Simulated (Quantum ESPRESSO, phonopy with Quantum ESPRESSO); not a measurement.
# BeS (F-43m): linear response and finite displacements, part 3 of 4

Aim: phonons of BeS (F-43m) by perturbation theory and by displaced supercells.

Quantum ESPRESSO 7.5; DFT PBE, scalar-relativistic, plane waves, GBRV ultrasoft pseudopotentials.

So far, highest frequency (cm⁻¹): step 7 (interpolated phonon bands) 658. The relaxed cell has a = 4.877 Å (conventional setting).

The database entry behind the starting cell differs from later determinations by our own check (0.1 to 0.3 % short, probably kX units), so it need not match the best structure at ambient conditions.

### Step 8. Density of states

Sums over the zone need many more wavevectors than were solved, so the interpolation is sampled on a dense mesh.

The input, matdyn.in:

```
 &input
    asr='simple',
    flfrc='x.fc',
    dos=.true.,
    fldos='x.dos',
    nk1=16,
    nk2=16,
    nk3=16,
    deltaE=1.0,
 /
```

On the command line:

```bash
matdyn.x -in matdyn.in > matdyn.out
```

What it wrote:

```text
[banner, memory and clock lines left out]
Program MATDYN v.7.5

 mass for atomic type   1 not given; uses mass from file x.fc
 mass for atomic type   2 not given; uses mass from file x.fc
```

The job ended after 5 s (1 thread of Arm Neoverse V2, shared host).

Read from the output:

| Quantity | Value |
| --- | --- |
| share of modes beyond 3i cm⁻¹ on the dense interpolated mesh | 0 |
| zero-point energy per atom | 74.4 meV |
| heat capacity at 300 K | 18.16 J/(mol atoms K) |
| vibrational entropy at 300 K | 15.53 J/(mol atoms K) |

The phonon density of states has structure finer than the step of the table below, so its rows give means over 20 cm⁻¹, whole bins alone (the curve runs from 0 to 656 cm⁻¹). Peaks (cm⁻¹: height): total 232.0: 0.0170, 340.0: 0.0303, 544.0: 0.0659, 600.0: 0.0172; Be 544.0: 0.0540, 600.0: 0.0165; S 232.0: 0.0140, 340.0: 0.0295, 544.0: 0.0119.

Tetrahedra. Table of phonon density of states by wavenumber; means over each step; values in 1/cm⁻¹/cell:

```
wavenumber (cm⁻¹)    total       Be        S
               20   4.0e-5   8.0e-6   3.3e-5
               40   3.0e-4   6.3e-5   2.3e-4
               60   7.6e-4   1.6e-4   6.0e-4
               80  0.00148   3.2e-4  0.00116
              100  0.00253   5.4e-4  0.00199
              120  0.00400   8.4e-4  0.00316
              140  0.00625  0.00129  0.00497
              160   0.0108  0.00217  0.00865
              180   0.0153  0.00299   0.0123
              200   0.0160  0.00304   0.0130
              220   0.0166  0.00301   0.0136
              240   0.0137  0.00226   0.0114
              260   0.0109  0.00155  0.00938
              280   0.0106  0.00135  0.00922
              300  0.00462   5.0e-4  0.00412
              320  0.00733   5.6e-4  0.00678
              340   0.0218   6.5e-4   0.0211
              360  0.00687   1.1e-4  0.00676
              380   8.5e-6        0   8.5e-6
              400        0        0        0
              420        0        0        0
              440        0        0        0
              460        0        0        0
              480        0        0        0
              500  0.00597  0.00477  0.00119
              520   0.0293   0.0237  0.00559
              540   0.0493   0.0404  0.00886
              560   0.0154   0.0133  0.00214
              580  0.00569  0.00533   3.6e-4
              600   0.0165   0.0157   7.6e-4
              620   0.0130   0.0121   8.8e-4
              640   0.0121   0.0109  0.00118
```

Harmonic thermodynamic functions per atom, summed over the density of states scaled to three modes an atom; melting is ignored. Thermodynamic functions:

```csv
T (K),F_vib (meV/atom),S (J/mol-atom/K),C_V (J/mol-atom/K)
0,74.4,0,0
50,74.35,0.413,1.313
100,73.63,2.619,5.658
200,67.65,9.086,13.46
300,54.83,15.53,18.16
400,35.76,21.13,20.64
500,11.31,25.9,22.02
600,-17.7,30,22.85
700,-50.68,33.56,23.37
800,-87.12,36.7,23.72
900,-126.6,39.52,23.97
1000,-168.9,42.05,24.15
```

At 300 K the heat capacity has reached 73 % of the Dulong-Petit value.

### Step 9. Zone-centre analysis

A rigid shift of the crystal must cost nothing, but grids and finite bases break this; the acoustic sum rule is imposed before the matrix is diagonalised again. With Born charges the intensities follow, and the static dielectric tensor.

The input, dynmat.in:

```
 &input
    fildyn='x.dyn1',
    asr='simple',
    lperm=.true.,
 /
```

On the command line:

```bash
dynmat.x -in dynmat.in > dynmat.out
```

What it wrote:

```text
[banner, memory and clock lines left out]
Program DYNMAT v.7.5

     Reading Dynamical Matrix from file x.dyn1
     ...Force constants read
     ...epsilon and Z* read
     A direction for q was not specified:TO-LO splitting will be absent

     Polarizability (A^3 units)
     multiply by 0.412677 for Clausius-Mossotti correction
         9.853730   -0.000000    0.000000
        -0.000000    9.853730    0.000000
        -0.000000   -0.000000    9.853730

     IR activities are in (D/A)^2/amu units

# mode   [cm-1]    [THz]      IR
    1     -0.00   -0.0000    0.0000
    2     -0.00   -0.0000    0.0000
    3     -0.00   -0.0000    0.0000
    4    558.80   16.7525    8.6762
    5    558.80   16.7525    8.6762
    6    558.80   16.7525    8.6762

Electronic dielectric permittivity tensor (relative, adimensional)
         5.269600   -0.000000    0.000000
        -0.000000    5.269600    0.000000
        -0.000000   -0.000000    5.269600

 ... with zone-center polar mode contributions
         7.312954   -0.000000    0.000000
        -0.000000    7.312954    0.000000
         0.000000    0.000000    7.312954
```

It took 0.48 s on 1 thread.

This step gave:

| Item | Value |
| --- | --- |
| highest optical zone-centre mode (no LO-TO term) | 558.8 cm⁻¹ |
| lowest optical zone-centre mode | 558.8 cm⁻¹ |
| mean static dielectric constant | 7.313 |

Zone-centre frequencies as printed; negative means imaginary. Modes:

```csv
mode,frequency (cm⁻¹)
1,0
2,0
3,0
4,558.8
5,558.8
6,558.8
```

Degenerate modes summed, no LO-TO term. Lines of the infrared spectrum (strongest = 100):

```csv
position (cm⁻¹),lines merged,label,"IR intensity, relative"
559,3,T2,100
```

Static dielectric tensor (ions relaxed, fixed cell):

```
7.31 0.00 0.00
0.00 7.31 0.00
0.00 0.00 7.31
```

The rule also moves an optical mode by 1.1 cm⁻¹.

### Step 10. Sum rules set otherwise (asr crystal)

The rule can be imposed in more than one way; the choices should agree where the raw error is small.

The input, dynmat.in:

```
 &input
    fildyn='x.dyn1',
    asr='crystal',
    lperm=.true.,
 /
```

On the command line:

```bash
dynmat.x -in dynmat.in > dynmat.out
```

What it wrote:

```text
[banner, memory and clock lines left out]
Program DYNMAT v.7.5

     Reading Dynamical Matrix from file x.dyn1
     ...Force constants read
     ...epsilon and Z* read
     Acoustic Sum Rule: || Z*(ASR) - Z*(orig)|| =    3.020612E-03
     Acoustic Sum Rule: ||dyn(ASR) - dyn(orig)||=    1.525327E-03
     A direction for q was not specified:TO-LO splitting will be absent

     Polarizability (A^3 units)
     multiply by 0.412677 for Clausius-Mossotti correction
         9.853730   -0.000000    0.000000
        -0.000000    9.853730    0.000000
        -0.000000   -0.000000    9.853730

     IR activities are in (D/A)^2/amu units

# mode   [cm-1]    [THz]      IR
    1      0.00    0.0000    0.0000
    2      0.00    0.0000    0.0000
    3      0.00    0.0000    0.0000
    4    558.35   16.7390    8.6762
    5    558.35   16.7390    8.6762
    6    558.35   16.7390    8.6762

Electronic dielectric permittivity tensor (relative, adimensional)
         5.269600   -0.000000    0.000000
        -0.000000    5.269600    0.000000
        -0.000000   -0.000000    5.269600

 ... with zone-center polar mode contributions
         7.316259    0.000000    0.000000
         0.000000    7.316259    0.000000
         0.000000    0.000000    7.316259
```

The job ended after 0.47 s (1 thread).

This step gave:

* highest optical zone-centre mode (no LO-TO term): 558.4 cm⁻¹
* lowest optical zone-centre mode: 558.4 cm⁻¹
* mean static dielectric constant: 7.316

Zone-centre frequencies as printed; negative means imaginary. Modes:

| mode | frequency (cm⁻¹) |
| --- | --- |
| 1 | 0 |
| 2 | 0 |
| 3 | 0 |
| 4 | 558.4 |
| 5 | 558.4 |
| 6 | 558.4 |

Against the first rule no mode moves by more than 0.5 cm⁻¹.

### Step 11. Sum rules set otherwise (asr no)

Without the rule the raw error of the acoustic modes shows.

The input, dynmat.in:

```
 &input
    fildyn='x.dyn1',
    asr='no',
    lperm=.true.,
 /
```

On the command line:

```bash
dynmat.x -in dynmat.in > dynmat.out
```

What it wrote:

```text
[banners, grids, parts of the stress and lines that vanish by symmetry left out]
[banner, memory and clock lines left out]
Program DYNMAT v.7.5

     Reading Dynamical Matrix from file x.dyn1
     ...Force constants read
     ...epsilon and Z* read
     A direction for q was not specified:TO-LO splitting will be absent

     Polarizability (A^3 units)
     multiply by 0.412677 for Clausius-Mossotti correction
         9.853730   -0.000000    0.000000
        -0.000000    9.853730    0.000000
[...]
IR activities are in (D/A)^2/amu units

# mode   [cm-1]    [THz]      IR
    1    -18.62   -0.5582    0.0001
    2    -18.62   -0.5582    0.0001
    3    -18.62   -0.5582    0.0001
    4    557.74   16.7208    8.6836
    5    557.74   16.7208    8.6836
    6    557.74   16.7208    8.6836

Electronic dielectric permittivity tensor (relative, adimensional)
[...]
... with zone-center polar mode contributions
[...]
0.000000    7.322451    0.000000
         0.000000    0.000000    7.322451
```

Elapsed: 0.47 s, on 1 thread.

Read from the output:

```yaml
highest_optical_zone_centre_mode_no_lo_to_term: 557.7 cm⁻¹
lowest_optical_zone_centre_mode: 557.7 cm⁻¹
mean_static_dielectric_constant: 7.322
```

Zone-centre frequencies as printed; negative means imaginary. Modes:

```csv
mode,frequency (cm⁻¹)
1,-18.62
2,-18.62
3,-18.62
4,557.7
5,557.7
6,557.7
```

Against the first rule no mode moves by more than 18.7 cm⁻¹.

### Step 12. Modes along a direction of q (1 0 0)

A longitudinal polar mode sets up a macroscopic field that stiffens it; the term hangs on the direction from which q goes to zero.

The input, dynmat.in:

```
 &input
    fildyn='x.dyn1',
    asr='simple',
    q(1)=1.0,
    q(2)=0.0,
    q(3)=0.0,
 /
```

On the command line:

```bash
dynmat.x -in dynmat.in > dynmat.out
```

What it wrote:

```text
[banner, memory and clock lines left out]
Program DYNMAT v.7.5

     Reading Dynamical Matrix from file x.dyn1
     ...Force constants read
     ...epsilon and Z* read

     Polarizability (A^3 units)
     multiply by 0.412677 for Clausius-Mossotti correction
         9.853730   -0.000000    0.000000
        -0.000000    9.853730    0.000000
        -0.000000   -0.000000    9.853730

     IR activities are in (D/A)^2/amu units

# mode   [cm-1]    [THz]      IR
    1     -0.00   -0.0000    0.0000
    2     -0.00   -0.0000    0.0000
    3     -0.00   -0.0000    0.0000
    4    558.80   16.7525    8.6762
    5    558.80   16.7525    8.6762
    6    658.29   19.7350    8.6762
```

It took 0.47 s on 1 thread.

Read from the output:

* highest mode moved by the LO-TO term: 658.3 cm⁻¹

Zone-centre frequencies as printed; negative means imaginary. Modes:

| mode | frequency (cm⁻¹) |
| --- | --- |
| 1 | 0 |
| 2 | 0 |
| 3 | 0 |
| 4 | 558.8 |
| 5 | 558.8 |
| 6 | 658.3 |

The field moves one mode, from 559 to 658 cm⁻¹; the others stay.

### Step 13. The dispersion under another sum rule (asr no)

The sum rule corrects the force constants themselves, so it can shift branches at any wavevector, low ones most.

The input, matdyn.in:

```
 &input
    asr='no',
    flfrc='x.fc',
    flfrq='x.freq',
    flvec='x.modes',
    q_in_band_form=.true.,
    q_in_cryst_coord=.true.,
 /
8
  0.0000000   0.0000000   0.0000000   8  ! GAMMA
  0.0000000   0.5000000   0.5000000   8  ! X
  0.0000000   0.6250000   0.3750000   1  ! U
 -0.3750000   0.3750000  -0.0000000   8  ! K
  0.0000000   0.0000000   0.0000000   8  ! GAMMA
  0.0000000   0.5000000  -0.0000000   8  ! L
 -0.2500000   0.5000000   0.2500000   8  ! W
  0.0000000   0.5000000   0.5000000   1  ! X
```

On the command line:

```bash
matdyn.x -in matdyn.in > matdyn.out
```

What it wrote:

```text
[banner, memory and clock lines left out]
Program MATDYN v.7.5

 mass for atomic type   1 not given; uses mass from file x.fc
 mass for atomic type   2 not given; uses mass from file x.fc
```

Run time: 0.48 s. Hardware: 1 thread.

This step gave:

```yaml
lowest_frequency_on_the_path: -18.62 cm⁻¹
```

Matdyn.x, sum rule no. Phonon branches along the path, in cm⁻¹:

```
    point  branch 1  branch 2  branch 3  branch 4  branch 5  branch 6
        Γ       -19       -19       -19       558       558       657
  halfway       156       156       257       531       531       654
        X       233       233       368       500       500       649
  halfway       229       254       361       503       507       638
        U       216       290       343       513       527       609
jump to K       216       290       343       513       527       609
  halfway       132       194       265       544       547       622
        Γ       -19       -19       -19       558       558       657
  halfway       114       114       251       548       548       634
        L       164       164       367       537       537       603
  halfway       197       248       351       524       554       585
        W       264       268       336       506       560       581
  halfway       248       249       354       503       518       627
        X       233       233       368       500       500       649
```

The phonon branches as a text plot (rows in cm⁻¹):

```
    643 |****************        ************                 ***
    615 |                **     *            *******        **
    587 |                  *****                    ********
    559 |****              ******************        *******
    531 |    *****       ********            ***********    **
    502 |         *********                             *********
    474 |
    446 |
    418 |
    390 |
    362 |          *******                      *******      ****
    333 |         *       ****                 *       ******
    305 |       **         *  **             **
    277 |               *** **  *                      *****
    249 |     **      **      **            *         *  *  ****
    221 |         *********      **                  * **       *
    193 |    *  **         ***  *          *        ***
    164 |     **              **   **          ******
    136 |  **                   ***      **  **
    108 |    *                   ****       *
     80 | ***                      ***     *
     52 |                            *  ***
     24 | *                          *  *
     -5 |*                            **
         Γ           X  U|K            Γ         L        W     X
```

At the labelled points the branches move by no more than 18.7 cm⁻¹.

### Step 14. Displaced cells

Forces on all atoms of a supercell with one atom moved give a row of the force constants; symmetry keeps the number of cells small.

phonopy's generate_displacements, with the cell and distance of the script printed below, gave the displaced supercells; each was written as a pw.x input.

The input, disp-001.in:

```
 &control
    calculation='scf',
    prefix='x',
    outdir='./tmp',
    pseudo_dir='./pseudo',
    tprnfor=.true.,
 /
 &system
    ibrav=0,
    nat=16,
    ntyp=2,
    ecutwfc=45.0,
    ecutrho=270.0,
    occupations='fixed',
    nbnd=42,
 /
 &electrons
    conv_thr=1.0d-10,
    mixing_beta=0.7,
    electron_maxstep=100,
 /
ATOMIC_SPECIES
 Be      9.0122  Be.upf
 S      32.0600  S.upf
CELL_PARAMETERS angstrom
    -4.877093776    0.000000000    4.877093776
     0.000000000    4.877093776    4.877093776
    -4.877093776    4.877093776    0.000000000
ATOMIC_POSITIONS crystal
 Be     0.002899705   0.000000000   0.000000000
 Be     0.500000000   0.000000000   0.000000000
 Be     0.000000000   0.500000000   0.000000000
 Be     0.500000000   0.500000000   0.000000000
 Be     0.000000000   0.000000000   0.500000000
 Be     0.500000000   0.000000000   0.500000000
 Be     0.000000000   0.500000000   0.500000000
 Be     0.500000000   0.500000000   0.500000000
 S      0.125000000   0.125000000   0.125000000
 S      0.625000000   0.125000000   0.125000000
 S      0.125000000   0.625000000   0.125000000
 S      0.625000000   0.625000000   0.125000000
 S      0.125000000   0.125000000   0.625000000
 S      0.625000000   0.125000000   0.625000000
 S      0.125000000   0.625000000   0.625000000
 S      0.625000000   0.625000000   0.625000000
K_POINTS automatic
 4 4 4 0 0 0
```

On the command line:

```bash
OMP_NUM_THREADS=1 pw.x -in disp-001.in > disp-001.out
```

What it wrote:

```text
[banners, grids, parts of the stress and lines that vanish by symmetry left out]
[banner, memory and clock lines left out]
Program PWSCF v.7.5

[...]
kinetic-energy cutoff     =      45.0000  Ry
     charge density cutoff     =     270.0000  Ry
     scf convergence threshold =      1.0E-10
[...]
Exchange-correlation=  SLA  PW   PBX  PBC
                           (   1   4   3   4   0   0   0)
[...]
2 Sym. Ops. (no inversion) found
[...]
number of k points=    24
[...]
End of self-consistent calculation
[...]
highest occupied, lowest unoccupied level (ev):     5.3236    8.4491
!    total energy              =    -420.01634677 Ry
[...]
convergence has been achieved in  13 iterations
[...]
atom    1 type  1   force =     0.00502392   -0.00021720   -0.00502392
     atom    2 type  1   force =    -0.00079239    0.00000406    0.00079239
     atom    3 type  1   force =     0.00055295    0.00038462    0.00041033
     atom    4 type  1   force =    -0.00040439   -0.00038537   -0.00055449
     atom    5 type  1   force =    -0.00041033    0.00038462   -0.00055295
     atom    6 type  1   force =     0.00055449   -0.00038537    0.00040439
     atom    7 type  1   force =    -0.00002233   -0.00000323    0.00002233
     atom    8 type  1   force =    -0.00006678    0.00000178    0.00006678
     atom    9 type  2   force =    -0.00186268    0.00141961    0.00186268
     atom   10 type  2   force =    -0.00171013   -0.00123812    0.00171013
     atom   11 type  2   force =    -0.00044863    0.00001720    0.00046926
     atom   12 type  2   force =     0.00002017   -0.00000022   -0.00002171
     atom   13 type  2   force =    -0.00046926    0.00001720    0.00044863
     atom   14 type  2   force =     0.00002171   -0.00000022   -0.00002017
     atom   15 type  2   force =     0.00000693   -0.00001379   -0.00000693
     atom   16 type  2   force =     0.00000676    0.00001442   -0.00000676
     Total force =     0.008453     Total SCF correction =     0.000002

     XML data file, charge density, pseudopotentials, collected wavefunctions
```

Elapsed: 5.6 min, on 1 thread.

This step gave:

```yaml
gap_on_the_k_mesh: 3.125 eV
```

### Step 15. Displaced cells

disp-002.in, as its differences from disp-001.in of step 14:

```diff
@@ -29,3 +29,3 @@
 ATOMIC_POSITIONS crystal
- Be     0.002899705   0.000000000   0.000000000
+ Be     0.000000000   0.000000000   0.000000000
  Be     0.500000000   0.000000000   0.000000000
@@ -37,3 +37,3 @@
  Be     0.500000000   0.500000000   0.500000000
- S      0.125000000   0.125000000   0.125000000
+ S      0.127899705   0.125000000   0.125000000
  S      0.625000000   0.125000000   0.125000000
```

On the command line:

```bash
OMP_NUM_THREADS=1 pw.x -in disp-002.in > disp-002.out
```

What it wrote:

```text
[banners, grids, parts of the stress and lines that vanish by symmetry left out]
[banner, memory and clock lines left out]
Program PWSCF v.7.5

[...]
kinetic-energy cutoff     =      45.0000  Ry
     charge density cutoff     =     270.0000  Ry
     scf convergence threshold =      1.0E-10
[...]
Exchange-correlation=  SLA  PW   PBX  PBC
                           (   1   4   3   4   0   0   0)
[...]
2 Sym. Ops. (no inversion) found
[...]
number of k points=    24
[...]
End of self-consistent calculation
[...]
highest occupied, lowest unoccupied level (ev):     5.3234    8.4642
!    total energy              =    -420.01631150 Ry
[...]
convergence has been achieved in  13 iterations
[...]
atom    1 type  1   force =    -0.00171371    0.00123930    0.00171371
     atom    2 type  1   force =    -0.00186146   -0.00141844    0.00186146
     atom    3 type  1   force =    -0.00046500   -0.00001365    0.00045499
     atom    4 type  1   force =     0.00001960   -0.00000072   -0.00001971
     atom    5 type  1   force =    -0.00045499   -0.00001365    0.00046500
     atom    6 type  1   force =     0.00001971   -0.00000072   -0.00001960
     atom    7 type  1   force =     0.00000580   -0.00001350   -0.00000580
     atom    8 type  1   force =     0.00000546    0.00001451   -0.00000546
     atom    9 type  2   force =     0.00633871    0.00019759   -0.00633871
     atom   10 type  2   force =    -0.00115479   -0.00000369    0.00115479
     atom   11 type  2   force =     0.00014139    0.00061452    0.00054438
     atom   12 type  2   force =    -0.00054174   -0.00060823   -0.00014028
     atom   13 type  2   force =    -0.00054438    0.00061452   -0.00014139
     atom   14 type  2   force =     0.00014028   -0.00060823    0.00054174
     atom   15 type  2   force =     0.00006831    0.00000041   -0.00006831
     atom   16 type  2   force =    -0.00000318   -0.00000004    0.00000318
     Total force =     0.010150     Total SCF correction =     0.000003

     XML data file, charge density, pseudopotentials, collected wavefunctions
```

It took 5.5 min on 1 thread.

Numbers from this step:

```yaml
gap_on_the_k_mesh: 3.141 eV
```

(Part 3 of 4 ends here.)

[Host names and launcher messages were left out of these logs when they were recorded.]

[Logs are printed without paths, hosts, clocks, repeated set-up lines and the standing remarks that a program may print on its own settings, such as how far it seeks lower states.]

[Hosts, paths, dates, database ids (printed as entryN), source tags and the programs' standing remarks are cut or masked in the printed files.]
